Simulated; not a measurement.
# The vacancy V_O in SnO2 (P4_2/mnm) at charge −1

Aim: the structure, spin and electronic states of V_O in SnO2 (P4_2/mnm) with charge −1. The model is a cell of 36 host atoms with 1 O taken out.

Method: plane-wave PAW DFT, r2SCAN; relaxation and single points of a defect supercell at fixed charge in a uniform background.

## (1) The starting structure

The cell holds 35 atoms: 12 Sn and 23 O. Its edges and angles: a = 6.728 Å, b = 6.728 Å, c = 9.602 Å, α = 90.0°, β = 90.0°, γ = 90.0°. It derives from SnO2 (space group P4_2/mnm). Nearest the centre at fractional (0.500, 0.694, 0.500): Sn14 at 2.06 Å, Sn27 at 2.07 Å, Sn16 at 2.07 Å, O18 at 2.61 Å, O33 at 2.92 Å, O22 at 2.92 Å, O21 at 2.92 Å, O34 at 2.92 Å. The cell carries charge −1.

As a file:

```xyz
35
Lattice="4.7578 4.7578 0.0000 -4.7578 4.7578 0.0000 0.0000 0.0000 9.6020" Properties=species:S:1:pos:R:3 pbc="T T T"
Sn   -2.3789    2.3789    1.6003
Sn    2.3789    2.3789    1.6003
Sn    0.0000    0.0000    0.0000
Sn    0.0000    4.7578    0.0000
O    -3.8345    3.8345    1.6003
O     0.9233    3.8345    1.6003
O    -0.9233    0.9233    1.6003
O    -0.9233    5.6810    1.6003
O     1.4556    1.4556    0.0000
O     1.4556    6.2134    0.0000
O    -1.4556    3.3022    0.0000
O     3.3022    3.3022    0.0000
Sn   -2.3789    2.3789    4.8010
Sn    2.3789    2.3789    4.8010
Sn    0.0000    0.0000    3.2007
Sn    0.0000    4.7578    3.2007
O    -3.8345    3.8345    4.8010
O     0.9233    3.8345    4.8010
O    -0.9233    0.9233    4.8010
O     1.4556    1.4556    3.2007
O     1.4556    6.2134    3.2007
O    -1.4556    3.3022    3.2007
O     3.3022    3.3022    3.2007
Sn   -2.3789    2.3789    8.0017
Sn    2.3789    2.3789    8.0017
Sn    0.0000    0.0000    6.4014
Sn    0.0000    4.7578    6.4014
O    -3.8345    3.8345    8.0017
O     0.9233    3.8345    8.0017
O    -0.9233    0.9233    8.0017
O    -0.9233    5.6810    8.0017
O     1.4556    1.4556    6.4014
O     1.4556    6.2134    6.4014
O    -1.4556    3.3022    6.4014
O     3.3022    3.3022    6.4014
```

Screening for the image-charge correction: ε∞ = (4.60, 4.60, 4.91), ε0 = (13.48, 13.48, 10.42), from a response run on this crystal (DFPT, PBEsol) at that run's own cell.

The cell's shortest repeat is 6.7 Å.

Spin is on, and the cell's moment is fixed at 1 μB.

## (2) Relaxing the atoms, r2SCAN

Random displacements of about 0.05 Å break the site symmetry at the start, so that the relaxation can reach a distorted minimum if there is one. Forces are taken at one point at (¼, ¼, ¼). The cell holds 1 electron more than the neutral one, with a uniform background that keeps it neutral on the whole. The electron count is odd, so at least one spin is unpaired; this run locks the moment at 1 μB.

The input, qm1_M1.relax/input.yaml:

```yaml
crystal:
  lattice:
    - [4.75775154, 4.75775154, 0.0]
    - [-4.75775154, 4.75775154, 0.0]
    - [0.0, 0.0, 3.20068146]
  atoms:
    - { symbol: Sn, position: [0.0, 0.5, 0.5] }
    - { symbol: Sn, position: [0.5, 0.0, 0.5] }
    - { symbol: Sn, position: [0.0, 0.0, 0.0] }
    - { symbol: Sn, position: [0.5, 0.5, 0.0] }
    - { symbol: O, position: [0.0, 0.80594277, 0.5] }
    - { symbol: O, position: [0.5, 0.30594277, 0.5] }
    - { symbol: O, position: [0.0, 0.19405723, 0.5] }
    - { symbol: O, position: [0.5, 0.69405723, 0.5] }
    - { symbol: O, position: [0.30594277, 0.0, 0.0] }
    - { symbol: O, position: [0.80594277, 0.5, 0.0] }
    - { symbol: O, position: [0.19405723, 0.5, 0.0] }
    - { symbol: O, position: [0.69405723, 0.0, 0.0] }
  supercell: [1, 1, 3]
  defects: [{ vacancy: 19 }]
total_charge: -1
basis:
  ecutwfc: 500
  xc_grid: 2
hamiltonian:
  xc: r2scan
  pseudopotentials: { kind: paw, paw: { folder: soft_1 } }
kpoints:
  mp_grid: { grid: [1, 1, 1], shift: [0.25, 0.25, 0.25] }
magnetization:
  spin_polarized: true
  initial_magnetization: 1
  spin_locking: { lock_magnetization: hard }
scf:
  occupations: { method: fixed }
  max_iter: 100
output:
  forces: true
  charged_corrections: { epsilon: [4.6, 4.6, 4.91], static_epsilon: [13.48, 13.48, 10.42] }
relax:
  f_tol: 0.02
  max_steps: 80
  random_displacement: { amplitude: 0.05, seed: 938 }
checkpoint:
  write: "../qm1_M1.relax.run"
  compress: false
  write_wavefunctions: true
  write_every: 100000
```

Run with:

```sh
$ dft run input.yaml --threads 4 --pin off --max-ram 7536MiB --backend cpu --events-out ev --progress --plain --runs-dir out
```

Numbers of over 12 decimals in the logs are rounded to 6 here.

The program printed:

```text
[... repeated set-up lines and file paths are left out, and long positions are rounded to six places ...]
Warning: This run holds its total moment fixed (magnetization.spin_locking.lock_magnetization: hard) and mixes its density by anderson or broyden (scf.mixing.algorithm, typed or taken by auto). [...]
Engine: dft, aarch64-unknown-linux-gnu
Pseudopotentials: kind: paw
Pseudopotential: Sn, paw, valence charge 14, recommended cutoff 500 eV (meta_gga), soft_1/Sn.paw
Pseudopotential: O, paw, valence charge 6, recommended cutoff 500 eV (meta_gga), soft_1/O.paw
Functional definition: r2SCAN
  parameter k0 = 0.174
  parameter k1 = 0.065
  parameter a1 = 4.9479
  exchange = r2scan_x(k0 = k0, k1 = k1, a1 = a1)
  correlation = r2scan_c
Crystal: 35 atoms, lattice volume = 434.708 Å³
Basis set: ecut = 500 eV, 11099 PW (Γ), exchange–correlation on 100×100×144 points (8 copies of the dense FFT grid, shifted against one another)
Bands: 189, of which v1, the nominal top of the filled ones, is band 154 counted from 1 (153 counted from 0)
Symmetry: 1 space group operations
k-points: 1
Non-local potential: Sn, projectors of the file, l = 0: 2, l = 1: 2, l = 2: 2, l = 3: 1
Non-local potential: O, projectors of the file, l = 0: 2, l = 1: 2, l = 2: 1
PAW form: soft (Blöchl's): semilocal exchange-correlation on the pseudo side does not see the compensation charge
PAW frozen core: Sn, regenerated for the run's functional (the file was generated under x = pbe(κ = 0.804, μ = 0.219515), c = pbe(β = 0.066725))
PAW frozen core: O, regenerated for the run's functional (the file was generated under x = pbe(κ = 0.804, μ = 0.219515), c = pbe(β = 0.066725))
PAW one-centre angular grid: Sn, 590 points (default); XC on 160 Gauss nodes
PAW one-centre angular grid: O, 302 points (default); XC on 160 Gauss nodes
Initial density: superposition of atomic densities (chi_scale 0.1, normalization cell, long waves kept (reshape's long-wave potential 0.30 eV rms))
Starting moments: Σ|m| = 1 μB on 35 of 35 sites
Initial wavefunctions: pseudopotential atomic-orbital guess
Functional: x = r2scan, c = r2scan; τ floored in thin density (d = 2e-4 eV/Å³)
SCF iter   1: F=—  HF=-85531.965866 eV  |F-HF|=—  |Δ(HF+E_count)|=         —  Δρ=3.80e-2 (↑3.65e-2 ↓3.80e-2)  dr2=2.05e1  dr2_τ=7.11e-1  dr2_m=3.01e-2  M=1.000 μB ∫|m|=1.011 μB  β_m=1.20  ethr=3.10e-3  ⟨swp⟩=4.0  Hψ=1213  notcnv=0  defer=66
preconditioner: auto → Resta (q_TF=auto, 2.575 Å⁻¹)  ε∞=3.2  [insulator: Δε(μ)=0.204 eV  Ē_g=20.941 eV  n_scr=122 (ndim 8)  ℏωp=31.2 eV  f_vac=0.000  ε∞_Penn≈3.2]
spin=Collinear: Resta preconditioning applied to the charge; magnetization (m = ρ↑ − ρ↓) channel mixes plain (no charge-response kernel on spin).
SCF iter   2: F=—  HF=-85531.199030 eV  |F-HF|=—  |Δ(HF+E_count)|=   7.67e-1  Δρ=2.48e-2 (↑2.48e-2 ↓2.46e-2)  dr2=8.15e0  dr2_τ=5.48e-2  dr2_m=1.11e-3  M=1.000 μB ∫|m|=1.096 μB  β_m=1.20  ethr=3.10e-3  ⟨swp⟩=3.0  Hψ=664  notcnv=0  defer=66  κ⁻¹=1.0e0(r=1)
SCF iter   3: F=—  HF=-85531.536136 eV  |F-HF|=—  |Δ(HF+E_count)|=   3.37e-1  Δρ=1.27e-2 (↑1.24e-2 ↓1.27e-2)  dr2=1.40e0  dr2_τ=2.03e-2  dr2_m=1.56e-3  M=1.000 μB ∫|m|=1.186 μB  β_m=1.20  ethr=2.66e-3  ⟨swp⟩=3.0  Hψ=636  notcnv=0  defer=66  κ⁻¹=9.7e-2(r=2)
SCF iter   4: F=—  HF=-85531.735191 eV  |F-HF|=—  |Δ(HF+E_count)|=   1.99e-1  Δρ=6.25e-3 (↑6.25e-3 ↓6.16e-3)  dr2=2.99e-1  dr2_τ=7.02e-3  dr2_m=2.46e-4  M=1.000 μB ∫|m|=1.183 μB  β_m=1.20  ethr=4.57e-4  ⟨swp⟩=2.0  Hψ=418  notcnv=0  defer=67  κ⁻¹=1.5e-2(r=3)
SCF iter   5: F=—  HF=-85531.787985 eV  |F-HF|=—  |Δ(HF+E_count)|=   5.28e-2  Δρ=1.42e-3 (↑1.42e-3 ↓1.37e-3)  dr2=2.26e-2  dr2_τ=4.03e-4  dr2_m=3.26e-4  M=1.000 μB ∫|m|=1.144 μB  β_m=1.20  ethr=9.74e-5  ⟨swp⟩=2.0  Hψ=437  notcnv=0  defer=67  κ⁻¹=1.1e-3(r=4)
SCF iter   6: F=—  HF=-85531.799092 eV  |F-HF|=—  |Δ(HF+E_count)|=   1.11e-2  Δρ=7.73e-4 (↑6.80e-4 ↓7.73e-4)  dr2=4.66e-3  dr2_τ=1.10e-4  dr2_m=6.36e-5  M=1.000 μB ∫|m|=1.139 μB  β_m=1.20  ethr=7.37e-6  ⟨swp⟩=3.0  Hψ=506  notcnv=0  defer=67  κ⁻¹=3.5e-4(r=5)
SCF iter   7: F=—  HF=-85531.800784 eV  |F-HF|=—  |Δ(HF+E_count)|=   1.69e-3  Δρ=3.89e-4 (↑3.89e-4 ↓3.52e-4)  dr2=1.22e-3  dr2_τ=2.83e-5  dr2_m=1.90e-5  M=1.000 μB ∫|m|=1.138 μB  β_m=1.20  ethr=1.52e-6  ⟨swp⟩=2.5  Hψ=647  notcnv=0  defer=67  κ⁻¹=9.6e-5(r=6)
SCF iter   8: F=—  HF=-85531.801465 eV  |F-HF|=—  |Δ(HF+E_count)|=   6.80e-4  Δρ=1.65e-4 (↑1.63e-4 ↓1.65e-4)  dr2=2.57e-4  dr2_τ=5.46e-6  dr2_m=2.68e-6  M=1.000 μB ∫|m|=1.138 μB  β_m=1.20  ethr=3.96e-7  ⟨swp⟩=2.5  Hψ=543  notcnv=0  defer=67  κ⁻¹=1.8e-5(r=7)
SCF iter   9: F=—  HF=-85531.801570 eV  |F-HF|=—  |Δ(HF+E_count)|=   1.05e-4  Δρ=6.68e-5 (↑6.68e-5 ↓6.63e-5)  dr2=4.99e-5  dr2_τ=6.13e-7  dr2_m=3.56e-7  M=1.000 μB ∫|m|=1.137 μB  β_m=1.20  ethr=8.38e-8  ⟨swp⟩=2.0  Hψ=460  notcnv=0  defer=67  κ⁻¹=2.7e-6(r=8)
SCF iter  10: F=—  HF=-85531.801585 eV  |F-HF|=—  |Δ(HF+E_count)|=   1.42e-5  Δρ=2.54e-5 (↑2.46e-5 ↓2.54e-5)  dr2=8.09e-6  dr2_τ=8.01e-8  dr2_m=8.49e-8  M=1.000 μB ∫|m|=1.136 μB  β_m=1.20  ethr=3.26e-9  ⟨swp⟩=4.5  Hψ=1142  notcnv=0  κ⁻¹=1.4e-6(r=8)
SCF iter  11: F=-85531.801588 eV  HF=-85531.801587 eV  |F-HF|=3.75e-7  |Δ(HF+E_count)|=   2.75e-6  Δρ=1.27e-5 (↑1.27e-5 ↓1.21e-5)  dr2=1.18e-6  dr2_τ=3.10e-8  dr2_m=2.62e-8  M=1.000 μB ∫|m|=1.136 μB  ethr=2.63e-9  ⟨swp⟩=4.0  Hψ=1055  notcnv=0
SCF 1 converged in 11 iterations: F = -85531.801588 eV  dr2 = 1.18e-6
  greatest PAW one-centre occupation: 0.996 electrons in one spin orbital (limit 2), on the Sn atom at site 25 (counted from 0), in its partial waves of l = 2
relax step   1: F+E_penalty+E_count = -85531.80158766 eV  Δ(F+E_penalty+E_count) = +0.000e0 eV  max|allowed force component| = 1.903e0 eV/Å  Δτ_max = 0.0000 Å  (11 SCF iters, dr2 threshold 1.00e-5 eV, accepted)
[... the SCF cycles and remarks between the steps are left out from here to the last step ...]
relax step   2: F+E_penalty+E_count = -85532.62344140 eV  Δ(F+E_penalty+E_count) = -8.219e-1 eV  max|allowed force component| = 5.961e-1 eV/Å  Δτ_max = 0.1559 Å  (9 SCF iters, dr2 threshold 1.00e-4 eV, accepted)
relax step   3: F+E_penalty+E_count = -85532.75405526 eV  Δ(F+E_penalty+E_count) = -1.306e-1 eV  max|allowed force component| = 2.042e-1 eV/Å  Δτ_max = 0.0548 Å  (9 SCF iters, dr2 threshold 2.22e-5 eV, accepted)
relax step   4: F+E_penalty+E_count = -85532.75937879 eV  Δ(F+E_penalty+E_count) = -5.324e-3 eV  max|allowed force component| = 2.240e-1 eV/Å  Δτ_max = 0.0765 Å  (9 SCF iters, dr2 threshold 4.09e-6 eV, accepted)
[...]
SCF iter   1: F=—  HF=-85532.784891 eV  |F-HF|=—  |Δ(HF+E_count)|=         —  Δρ=1.10e-6 (↑1.10e-6 ↓1.09e-6)  dr2=1.12e-8  dr2_τ=1.81e-10  dr2_m=8.71e-11  M=1.000 μB ∫|m|=1.138 μB  β_m=1.20  ethr=3.66e-12  ⟨swp⟩=1.5  Hψ=1207  notcnv=0
SCF iter   2: F=-85532.784891 eV  HF=-85532.784891 eV  |F-HF|=1.52e-8  |Δ(HF+E_count)|=   1.41e-8  Δρ=8.22e-7 (↑8.02e-7 ↓8.22e-7)  dr2=6.71e-9  dr2_τ=9.56e-11  dr2_m=8.20e-12  M=1.000 μB ∫|m|=1.138 μB  ethr=3.65e-12  ⟨swp⟩=3.0  Hψ=696  notcnv=0
SCF 9 converged in 2 iterations: F = -85532.784891 eV  dr2 = 6.71e-9
NSCF: frozen V_eff on 1 k-points
the band table was solved once a step of the walk had ended and its energy, with any forces and stress, was formed, with the checks that follow a solve (1282 applications of the Hamiltonian). They found nothing against the state; [...]
SCF converged after 2 iterations
Stability not checked: this state was not tested for a lower state beside it, because the mixer in use, unlike msr1, does not test its closes by its own steps (another_mixer; see scf.mixing.algorithm and scf.lower_state_search)
Magnetization: 1.0000 μB (154.0000 up, 153.0000 down)
Absolute magnetization: 1.1344 μB (∫|ρ↑−ρ↓|, with the PAW one-centre terms)
Spin contamination: 0.0076 ħ² per cell (⟨S²⟩ above its minimum at these occupations)
Per-site moments (μB) at R_I (Å): [(0.00823081, 0.846053), (0.0030299, 0.843892), (0.0036878, 0.848185), [... 32 left out ...]
Free energy (F): -85532.784891 eV
Harris-Foulkes:  -85532.784891 eV  (|F-HF|=1.52e-8)
Internal energy: -85532.784891 eV  (E = F + TS)
E sigma→0 (E₀):  -85532.784891 eV
Fermi energy:    11.795851 (↑ 11.795851, ↓ 9.849513) eV
--- Per-component energies (eV) ---
  E_band       = -996.413799
  E_kinetic    = 5972.941896
  E_local      = -19181.730156  (includes V_loc(G=0)·N_el)
  E_nonlocal   = 2938.884510
  E_hartree    = 8776.714532
  E_xc         = -3018.672192
  E_vxc        = -3371.145588  (∫ρ·V_xc dr)
  E_paw        = -56590.247210  (= ΣΔE_a)
  E_vpaw       = -5120.523308  (= ΣTr[D̂ρ^β])
  E_aug_tail   = 0.007135  (compensation charges beyond the density's cutoff)
  E_vtau       = 211.722395  (kinetic-family band-sum trace: ∫τ·v_τ [+ j·A + Jᵃ·Aᵃ] dr)
  E_ewald      = -24438.772614
  E_core_change = 8.089208  (= ΣΔE_core)
  E_smearing   = -0.000000  (= −TS)
  E_closure    = 0.000000  (closes the sum)
  E_deformation_potential = -17.431331  (in the stress; not in F)
  Σ components = -85532.784891   (vs F -85532.784891, Δ=0.00e0)
--- Forces (eV/Å), atoms counted from 1 ---
  atom   1  Sn     0.00272876     0.00239892     0.00007347
  atom   2  Sn    -0.00639693     0.00613261     0.00504283
  atom   3  Sn     0.00210792     0.00252792     0.00222523
  atom   4  Sn     0.00515070    -0.00640621     0.01624202
  atom   5  O      0.00148148    -0.00091259    -0.00088812
  atom   6  O      0.00849499    -0.00599309    -0.01520462
  atom   7  O     -0.00110922    -0.00077707     0.00167953
  atom   8  O     -0.00280081     0.00193682    -0.00235756
  atom   9  O      0.00014841    -0.00058305    -0.00214235
  atom  10  O     -0.00320418    -0.00640936    -0.00383104
  atom  11  O      0.00262521     0.00251558    -0.00322773
  atom  12  O     -0.00160857     0.00061072     0.00020757
  atom  13  Sn     0.00558599     0.00166242     0.00111011
  atom  14  Sn    -0.00400266    -0.00262991    -0.00830420
  atom  15  Sn    -0.00313984     0.00339147     0.01123229
  atom  16  Sn    -0.01075734     0.00870638     0.00530384
  atom  17  O      0.00091030    -0.00215452    -0.00029102
  atom  18  O     -0.00545704     0.01137566     0.01684958
  atom  19  O     -0.00395410    -0.00178822    -0.00014233
  atom  20  O      0.00325068    -0.00395017     0.00408273
  atom  21  O      0.00457514     0.00210867     0.00055132
  atom  22  O     -0.00589664    -0.00493932    -0.00081677
  atom  23  O      0.00464737     0.00133459     0.00415774
  atom  24  Sn     0.00147011     0.00070582     0.00288633
  atom  25  Sn    -0.00070496    -0.00433479    -0.00314729
  atom  26  Sn     0.00385381     0.00202913    -0.01019363
  atom  27  Sn     0.00913194    -0.01430494     0.00576053
  atom  28  O     -0.00081402     0.00083966    -0.00295625
  atom  29  O     -0.00158922     0.00724701    -0.00962208
  atom  30  O     -0.00161177    -0.00107154    -0.00216283
  atom  31  O     -0.00012278     0.00170188    -0.00669571
  atom  32  O      0.00376684     0.00261172     0.00046015
  atom  33  O     -0.00565865    -0.00154676    -0.00046698
  atom  34  O     -0.00202313     0.00454331    -0.00421675
  atom  35  O     -0.00365774     0.00054007    -0.00146782
  max |Σ_I F_I| component: 7.12e-3 eV/Å
--- Charged-cell corrections in eV (Makov–Payne, q = -1.000 e, ε = [13.480, 13.480, 10.420]) ---
  F (periodic)     = -85532.784891  (uncorrected; the corrections below are reported, never added to it)
  E_corr1          = +0.198651  (monopole, q²α_M/2ε̄L, of the cell on which ε is isotropic)
  F Makov-Payne    = -85532.586240  (F + E_corr1; no measured alignment; for a localised charge, not one spread in a band: unchecked)
  no potential alignment in this run, which stands beside a crystal: run the host's input off dft write-host-input, and read the two finished runs by dft place-levels (neither reads a slab, a wire or a sheet, whose cell leaves a vacuum)
--- Band table (eV) ---
  k-point 0 ↑: bands = ["-12.8670", "-12.8434", "-12.8147", "-12.7201", [... 181 left out ...] "20.2956", "20.3681", "20.4829", "20.8167"]
  k-point 0 ↓: bands = ["-12.8588", "-12.8336", "-12.8058", "-12.7084", [... 181 left out ...] "20.3347", "20.4585", "20.5547", "20.8655"]
--- Relaxed structure (8 steps of the walk, 8 accepted, 0 SCFs on fresh bases) ---
  F+E_penalty+E_count = -85532.78489064 eV   max|allowed force component| = 1.686e-2 eV/Å
  atoms:
    - { symbol: Sn, position: [-0.000609, 0.502802, 0.165783] }
    - { symbol: Sn, position: [0.500807, 0.002357, 0.167455] }
    - { symbol: Sn, position: [0.000546, 0.003638, 0.000355] }
    - { symbol: Sn, position: [0.500115, 0.503250, -0.000213] }
    - { symbol: O, position: [0.001378, 0.807621, 0.164674] }
    - { symbol: O, position: [0.501797, 0.309855, 0.168347] }
    - { symbol: O, position: [-0.001716, 0.197259, 0.166062] }
    - { symbol: O, position: [0.499384, 0.696307, 0.165467] }
    - { symbol: O, position: [0.306212, 0.005957, 0.000900] }
    - { symbol: O, position: [0.806079, 0.503383, -0.000670] }
    - { symbol: O, position: [0.194360, 0.500585, -3.255311157397302e-5] }
    - { symbol: O, position: [0.694949, 0.003565, 0.000724] }
    - { symbol: Sn, position: [0.000262, 0.500456, 0.498961] }
    - { symbol: Sn, position: [0.500933, -0.027454, 0.502890] }
    - { symbol: Sn, position: [0.000669, 0.001593, 0.332581] }
    - { symbol: Sn, position: [0.499619, 0.498715, 0.340469] }
    - { symbol: O, position: [0.002448, 0.807637, 0.500330] }
    - { symbol: O, position: [0.503946, 0.284008, 0.503458] }
    - { symbol: O, position: [-0.000620, 0.195158, 0.500312] }
    - { symbol: O, position: [0.302671, 0.001890, 0.329063] }
    - { symbol: O, position: [0.808103, 0.502376, 0.333328] }
    - { symbol: O, position: [0.191105, 0.501931, 0.332760] }
    - { symbol: O, position: [0.698496, -0.002286, 0.329419] }
    - { symbol: Sn, position: [0.000850, 0.503640, 0.833620] }
    - { symbol: Sn, position: [0.500362, 0.003589, 0.834840] }
    - { symbol: Sn, position: [0.000532, 0.002655, 0.668416] }
    - { symbol: Sn, position: [0.500561, 0.499810, 0.659657] }
    - { symbol: O, position: [0.001970, 0.807519, 0.835911] }
    - { symbol: O, position: [0.501745, 0.311057, 0.831754] }
    - { symbol: O, position: [0.000636, 0.199378, 0.835103] }
    - { symbol: O, position: [0.498570, 0.695858, 0.831963] }
    - { symbol: O, position: [0.301114, 0.003877, 0.674116] }
    - { symbol: O, position: [0.807582, 0.506150, 0.665380] }
    - { symbol: O, position: [0.193412, 0.503523, 0.665399] }
    - { symbol: O, position: [0.700144, 0.000228, 0.674844] }
```

Elapsed: 1.9 min, on 4 threads of Arm Neoverse V2, shared host; peak memory 1.5 GiB; 7.2 min of CPU time.

The steps of the relaxation:

```
step  energy less that of the first step (eV)  largest force component (eV/Å)
   1                                   0.0000                          1.9029
   2                                  -0.8219                          0.5961
   3                                  -0.9525                          0.2042
   4                                  -0.9578                          0.2240
   5                                  -0.9807                          0.0390
   6                                  -0.9821                          0.0349
   7                                  -0.9831                          0.0220
   8                                  -0.9833                          0.0169
```

The atoms that moved most (Å, from the sites as typed, ahead of the random displacement, the mean shift of all atoms taken out):

| atom | dx | dy | dz | length |
| --- | --- | --- | --- | --- |
| Sn14 | 0.137 | -0.133 | 0.024 | 0.192 |
| O18 | 0.125 | -0.092 | 0.030 | 0.158 |
| O35 | 0.030 | 0.023 | 0.075 | 0.084 |
| O32 | -0.040 | -0.011 | 0.068 | 0.079 |
| Sn27 | 0.005 | -0.005 | -0.071 | 0.071 |
| Sn16 | 0.006 | -0.015 | 0.065 | 0.067 |
| O23 | 0.034 | 0.003 | -0.041 | 0.053 |
| O20 | -0.023 | -0.013 | -0.045 | 0.052 |

Final coordinates:

```xyz
35
Lattice="4.7578 4.7578 0.0000 -4.7578 4.7578 0.0000 0.0000 0.0000 9.6020" Properties=species:S:1:pos:R:3 pbc="T T T"
Sn   -2.3951    2.3893    1.5919
Sn    2.3715    2.3939    1.6079
Sn   -0.0147    0.0199    0.0034
Sn   -0.0149    4.7738   -0.0020
O    -3.8359    3.8490    1.5812
O     0.9132    3.8616    1.6165
O    -0.9467    0.9303    1.5945
O    -0.9369    5.6888    1.5888
O     1.4285    1.4852    0.0086
O     1.4402    6.2301   -0.0064
O    -1.4569    3.3064   -0.0003
O     3.2894    3.3234    0.0070
Sn   -2.3798    2.3823    4.7910
Sn    2.5139    2.2527    4.8288
Sn   -0.0044    0.0108    3.1935
Sn    0.0043    4.7498    3.2692
O    -3.8309    3.8542    4.8042
O     1.0464    3.7489    4.8342
O    -0.9315    0.9256    4.8040
O     1.4310    1.4490    3.1597
O     1.4546    6.2349    3.2006
O    -1.4788    3.2973    3.1952
O     3.3341    3.3124    3.1631
Sn   -2.3922    2.4002    8.0045
Sn    2.3635    2.3977    8.0162
Sn   -0.0101    0.0152    6.4182
Sn    0.0036    4.7595    6.3341
O    -3.8326    3.8513    8.0265
O     0.9072    3.8671    7.9865
O    -0.9456    0.9516    8.0187
O    -0.9386    5.6828    7.9885
O     1.4142    1.4511    6.4729
O     1.4341    6.2504    6.3890
O    -1.4754    3.3158    6.3892
O     3.3300    3.3322    6.4799
```

The largest force component ends at 0.0169 eV/Å, within the tolerance of 0.02 eV/Å. The energy fell by 0.98 eV, counted from the randomly displaced start.

The atoms nearest to the centre after the run:

```csv
atom,distance (Å)
Sn14,1.874
Sn27,2.015
Sn16,2.018
O18,2.759
O33,2.899
O34,2.902
O21,2.919
O22,2.927
O23,2.940
O20,2.958
O35,2.979
```

(Part 1 of 2 ends here.)

[Logs are printed without paths, hosts, clocks, repeated set-up lines and the standing remarks that a program may print on its own settings, such as how far it seeks lower states.]

[Hosts, paths, dates, database ids (printed as entryN), source tags and the programs' standing remarks are cut or masked in the printed files.]

[A defect's name tells the site on which it was built; relaxed atoms can leave that site.]

[For some hosts the program warned that the k-mesh of the response run may be too coarse for force constants and the static dielectric constant; such warnings are not shown here.]
